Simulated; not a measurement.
# Charge state −1 of V_Be (site 1) in Be3N2 (P6_3/mmc), part 2 of 2

How does the lattice of Be3N2 (P6_3/mmc) respond to V_Be (site 1) at charge −1, and which states lie at the filling edge? The model is a cell of 120 host atoms with 1 Be taken out.

Plane-wave PAW DFT, PBEsol; relaxation and single points of a defect supercell at fixed charge in a uniform background.

So far: The starting structure; Relaxation, PBEsol.

**3. Single point on the relaxed structure**

Level of this step: plane-wave PAW DFT, PBEsol; single point of a charged defect supercell on the structure relaxed with PBEsol.

The relaxed structure is kept and the sampling changed to a 2×2×2 shifted mesh. This run also reports how far each state near the gap is spread, and the spin density at the nuclei.

The sampling is now a 2×2×2 shifted mesh.

qm1_M1.point/input.yaml

```yaml
crystal:
  checkpoint: "../qm1_M1.relax.run"
  host: checkpoint
total_charge: -1
basis:
  ecutwfc: 420
  xc_grid: 2
hamiltonian:
  xc: pbesol
kpoints:
  mp_grid: { grid: [2, 2, 2], shift: [0.5, 0.5, 0.5] }
magnetization:
  spin_polarized: true
  initial_magnetization: 1
  spin_locking: { lock_magnetization: hard }
scf:
  occupations: { method: fermi_dirac, width: 0.01 }
  max_iter: 60
output:
  forces: true
  eigenvalues: true
  charged_corrections:
    epsilon: [4.54, 4.54, 5.47]
    static_epsilon: [11.71, 11.71, 32.82]
    defect_position: [0.5, 0.666667, 0.578247]
  eigenstates: { localisation: true }
  populations: true
  efg: {}
checkpoint:
  read: "../qm1_M1.relax.run"
  write: "../qm1_M1.point.run"
  compress: false
  write_wavefunctions: false
  write_every: 100000
```

The run is started by

```sh
$ dft run input.yaml --threads 4 --pin off --max-ram 7536MiB --backend cpu --events-out ev --progress --plain --runs-dir out
```

Numbers of over 12 decimals in the logs are rounded to 6 here.

Output:

```text
[...]
crystal.checkpoint: the structure is that of <dir>, a `relax` run, at its step 10: its result, under pbesol at a charge of -1 e; 119 atoms read, 0 with a starting moment; crystal.structure_sha256 for this input is
[...]
Crystal: 119 atoms, lattice volume = 812.349 Å³
Basis set: ecut = 420 eV, 15933 PW (Γ), exchange–correlation on 144×144×144 points (8 copies of the dense FFT grid, shifted against one another)
Bands: 311, of which v1, the nominal top of the filled ones, is band 192 counted from 1 (191 counted from 0)
Symmetry: 1 space group operations
[...]
k-points: 4 of 8 (time reversal used)
[...]
Stability of the state it starts from, as read at its close in the collinear treatment: not read negative (Ritz values of 1 − χ₀K, real part plus size of imaginary part, from 1.2 to 3.8, by its mixing steps under no symmetry); [...]
Starting moments: Σ|m| = 1 μB on 119 of 119 sites; this step starts from the density that it was given
[...]
iter 1 solved again at ethr=4.16e-6 eV; its pass at ethr=3.10e-3 eV (dr2=1.59e-2 eV) is discarded
[...]
SCF iter   8: F=-24703.698036 eV  HF=-24703.698036 eV  |F-HF|=1.49e-10  |Δ(HF+E_count)|=   1.62e-9  Δρ=2.76e-7 (↑2.45e-7 ↓2.76e-7)  dr2=8.11e-10  dr2_m=2.74e-10  M=1.000 μB ∫|m|=1.084 μB  ethr=5.40e-12  ⟨swp⟩=2.0  Hψ=4054  notcnv=0
SCF 1 converged in 8 iterations: F = -24703.698036 eV  dr2 = 8.11e-10
[...]
SCF converged after 8 iterations
[...]
Magnetization: 1.0000 μB (192.0000 up, 191.0000 down)
Absolute magnetization: 1.0851 μB (∫|ρ↑−ρ↓|, with the PAW one-centre terms)
[...]
Per-site moments (μB) at R_I (Å): [(-1.8284863719060273e-5, 0.689252), (-1.778891471808691e-5, 0.689278), (-2.2045976881803426e-5, 0.689164), [... 116 left out ...]
Free energy (F): -24703.698036 eV
[...]
Internal energy: -24703.692131 eV  (E = F + TS)
E sigma→0 (E₀):  -24703.695083 eV
Entropy (-TS):   -0.005905 eV (-0.050 meV/atom)
Fermi energy:    7.796842 (↑ 9.737209, ↓ 7.796651) eV
[...]
--- Forces (eV/Å), atoms counted from 1 ---
  atom   1  Be    -0.00294058     0.00793532    -0.00723196
  atom   2  Be     0.00199650     0.00880577    -0.00722012
  [... 39 atoms left out ...]
  atom  42  Be    -0.00146220     0.02215440     0.01766187
  [... 5 atoms left out ...]
  atom  48  Be     0.01781420     0.14750464     0.04057758
  [... 5 atoms left out ...]
  atom  54  N      0.00949582    -0.01829481    -0.02064253
  [... 44 atoms left out ...]
  atom  99  Be     0.00293404     0.00681911     0.00909190
  atom 100  Be    -0.00537173     0.00661581     0.00888148
  [... 4 atoms left out ...]
  atom 105  Be    -0.02217083     0.14525902     0.04550413
  atom 106  Be    -0.00536655     0.03833628     0.01084646
  [... 4 atoms left out ...]
  atom 111  N     -0.00839976    -0.01739882    -0.02279067
  atom 112  N      0.00102457    -0.00005917    -0.01707778
  [... 4 atoms left out ...]
  atom 117  N      0.00094594    -0.15204879    -0.01016775
  [... 2 atoms left out ...]
  max |Σ_I F_I| component: 5.18e-6 eV/Å
--- PAW observables at the nuclei: V_zz in 10²¹ V/m², potentials from the cell's mean, atoms counted from 1 ---
  [... 82 lines on atoms farther from the defect left out ...]
  atom  42  Be V_zz =    +0.406426   η = 0.3360   by run symmetry: allowed
            electrostatic potential = -243.627165 V   contact ρ = 235.633244 e/Å³   contact ρ_s (e/Å³): all electrons -0.003245, valence -0.002745
  [... 10 lines on atoms farther from the defect left out ...]
  atom  48  Be V_zz =    +0.702737   η = 0.5026   by run symmetry: allowed
[...]
atom  54  N  V_zz =    -1.298638   η = 0.3277   by run symmetry: allowed
[...]
atom  99  Be V_zz =    +0.428568   η = 0.2645   by run symmetry: allowed
[...]
atom 100  Be V_zz =    +0.424933   η = 0.2658   by run symmetry: allowed
[...]
atom 105  Be V_zz =    +0.710935   η = 0.5110   by run symmetry: allowed
[...]
atom 106  Be V_zz =    +0.854671   η = 0.7285   by run symmetry: allowed
[...]
atom 111  N  V_zz =    -1.300389   η = 0.3262   by run symmetry: allowed
[...]
atom 112  N  V_zz =    -1.436463   η = 0.3196   by run symmetry: allowed
[...]
atom 117  N  V_zz =    +3.400423   η = 0.3428   by run symmetry: allowed
[...]
F Makov-Payne    = n/a  (the rows are of the electrons' constant alone; dft place-levels tells what screens the charge)
[...]
--- Band table (eV; the first three rows and the last of 8) ---
[...]
[... further k-points left out ...]
--- Löwdin populations: 119 sites ---
  site symbol       q [e]    m [muB]
     0     Be      0.5224    -0.0002
     1     Be      0.5224    -0.0002
  [... 39 atoms left out ...]
    41     Be      0.5230    -0.0004
  [... 5 atoms left out ...]
    47     Be      0.5127    -0.0023
  [... 5 atoms left out ...]
    53      N      6.7954     0.0157
  [... 44 atoms left out ...]
    98     Be      0.5229    -0.0003
    99     Be      0.5230    -0.0003
  [... 4 atoms left out ...]
   104     Be      0.5128    -0.0024
   105     Be      0.5109    -0.0029
  [... 4 atoms left out ...]
   110      N      6.7952     0.0155
   111      N      6.7987     0.0118
  [... 4 atoms left out ...]
   116      N      6.7491     0.2563
  [... 2 atoms left out ...]
  spilling = 0.048757 (of n_electrons = 383.000000)
```

It took 4.5 min on 4 threads of Arm Neoverse V1, shared host; peak memory 5.2 GiB.

Reading the cycles: dr2 is the Hartree energy of the density residual (eV), the measure of convergence; HF is the Harris–Foulkes estimate of the energy, which meets the free energy F at convergence.

Under PBEsol at a 2×2×2 shifted mesh the largest force component on this structure is 0.15 eV/Å, so it isn't at rest in these settings.

States next to the filling edge at the first k-point, on the run's own zero (eigenstates.tsv). The participation number counts the atoms that a state is spread over, of 119; bands count from 0.

| spin | band | energy (eV) | occupation | participation | largest share on | share |
| --- | --- | --- | --- | --- | --- | --- |
| down | 185 | 7.111 | 1.00 | 62.4 | N26 | 0.03 |
| down | 186 | 7.217 | 1.00 | 49.2 | N117 | 0.08 |
| down | 187 | 7.291 | 1.00 | 58.0 | N114 | 0.04 |
| down | 188 | 7.420 | 1.00 | 43.5 | N117 | 0.08 |
| down | 189 | 7.431 | 1.00 | 25.9 | N117 | 0.15 |
| down | 190 | 7.484 | 1.00 | 20.6 | N117 | 0.18 |
| down | 191 | 7.821 | 0.08 | 16.6 | N117 | 0.20 |
| down | 192 | 12.163 | 0.00 | 96.7 | Be107 | 0.02 |
| down | 193 | 12.245 | 0.00 | 82.8 | Be46 | 0.03 |
| down | 194 | 12.269 | 0.00 | 75.2 | Be75 | 0.03 |
| down | 195 | 12.792 | 0.00 | 86.9 | Be17 | 0.03 |
| up | 186 | 7.183 | 1.00 | 51.4 | N117 | 0.07 |
| up | 187 | 7.256 | 1.00 | 57.6 | N114 | 0.04 |
| up | 188 | 7.326 | 1.00 | 43.6 | N117 | 0.08 |
| up | 189 | 7.386 | 1.00 | 33.2 | N117 | 0.12 |
| up | 190 | 7.421 | 1.00 | 27.8 | N117 | 0.15 |
| up | 191 | 7.655 | 1.00 | 43.7 | N117 | 0.09 |
| up | 192 | 12.160 | 0.00 | 96.7 | Be107 | 0.02 |
| up | 193 | 12.242 | 0.00 | 82.9 | Be46 | 0.03 |
| up | 194 | 12.265 | 0.00 | 75.3 | Be75 | 0.03 |
| up | 195 | 12.788 | 0.00 | 87.0 | Be17 | 0.03 |
| up | 196 | 12.820 | 0.00 | 75.7 | Be18 | 0.03 |

Löwdin populations of the atoms near the centre, and their excess over far atoms of the same element, which can also hold differences between inequivalent host sites (the log counts sites from 0):

| atom | distance from the centre (Å) | electrons | excess |
| --- | --- | --- | --- |
| N117 | 1.78 | 6.749 | -0.077 |
| N54 | 1.88 | 6.795 | -0.031 |
| N111 | 1.88 | 6.795 | -0.031 |
| N112 | 1.89 | 6.799 | -0.028 |
| Be48 | 2.02 | 0.513 | -0.008 |
| Be105 | 2.02 | 0.513 | -0.008 |
| Be99 | 2.04 | 0.523 | 0.002 |
| Be100 | 2.04 | 0.523 | 0.002 |

The largest moments in the atoms' spheres: N117 0.14, N118 0.05, N60 0.05, N119 0.04, N89 0.04, N59 0.02 μB.

Isotropic hyperfine couplings from the contact spin densities (Fermi contact term with core polarisation, no dipolar part), the largest:

| atom | isotope | distance from the centre (Å) | contact spin density (e/Å³) | A (MHz) |
| --- | --- | --- | --- | --- |
| N117 | 14N | 1.78 | 0.0558 | 2.7 |
| Be106 | 9Be | 2.04 | -0.0237 | 2.2 |
| N118 | 14N | 3.25 | 0.0382 | 1.8 |
| N60 | 14N | 3.25 | 0.0378 | 1.8 |
| Be96 | 9Be | 3.38 | -0.0172 | 1.6 |
| N119 | 14N | 3.27 | 0.0262 | 1.3 |
| N89 | 14N | 3.27 | 0.0257 | 1.2 |
| Be107 | 9Be | 3.69 | -0.0104 | 1.0 |
| Be76 | 9Be | 3.69 | -0.0104 | 1.0 |
| Be17 | 9Be | 3.71 | -0.00674 | 0.6 |

From the caveats of place-levels on the PBEsol run of this state at a 2×2×2 shifted mesh, each cut to its opening words:

- charge −1 (1 μB): how wide its charge is, is not read beside other atoms or cores, and a band state would take no correction
- charge −1 (1 μB): its displacements don't fall off away from the defect: farther atoms stand 0.031 Å off the host's places

**4. Summary of results**

```json
{
 "charge": "−1",
 "total moment": "1.00 μB, locked in the input",
 "energy gained in the first finished relaxation of this state as set up": "3.85 eV, from the randomly displaced start",
 "largest displacement from the ideal sites": "0.39 Å",
 "atoms nearest to the centre": "N 1.78, N 1.88, N 1.88, N 1.89, Be 2.02, Be 2.02, Be 2.04, Be 2.04, Be 2.04, Be 2.05 Å",
 "states at the filling edge": "filled in part",
 "largest moment in an atom's sphere": "0.14 μB on N117"
}
```

**Reading.** At charge −1 the cell relaxes by 3.85 eV from its start (a figure that depends in part on that start) in its first finished relaxation; after the last one (PBEsol) atoms stand up to 0.39 Å from the ideal sites. place-levels (PBEsol) holds charge −1 at 1 μB, and puts (0/−1) at -0.01 eV (no change of the lowest state) and (−1/−2) at 0.24 eV above the valence top, with a gap of 3.25 eV. The energy fell by 3.847 eV from the randomly displaced start; against the sites as typed, Be48 ends farthest off, by 0.39 Å, once the mean shift is taken out. Against a neutral run at the same places, place-levels reads the difference in charge as wide (3.86 Å where it is widest against the cell, wide from 1.47 Å); the carrier so read can be that of either run. Under PBEsol at a 2×2×2 shifted mesh, some levels at the filling edge are filled in part, under a smearing of 0.01 eV. Under PBEsol the spin or a carrier reads as spread out; as far as it is, those hyperfine couplings shrink as the cell grows and aren't those of a centre alone. Limits: PBEsol makes the gap too small and tends to spread out bound carriers; force components of up to 0.15 eV/Å remain in a run at the final settings.

[Logs are printed without paths, hosts, clocks, repeated set-up lines and the standing remarks that a program may print on its own settings, such as how far it seeks lower states.]

[Hosts, paths, dates, database ids (printed as entryN), source tags and the programs' standing remarks are cut or masked in the printed files.]

[A defect's name tells the site on which it was built; relaxed atoms can leave that site.]

[For some hosts the program warned that the k-mesh of the response run may be too coarse for force constants and the static dielectric constant; such warnings are not shown here.]
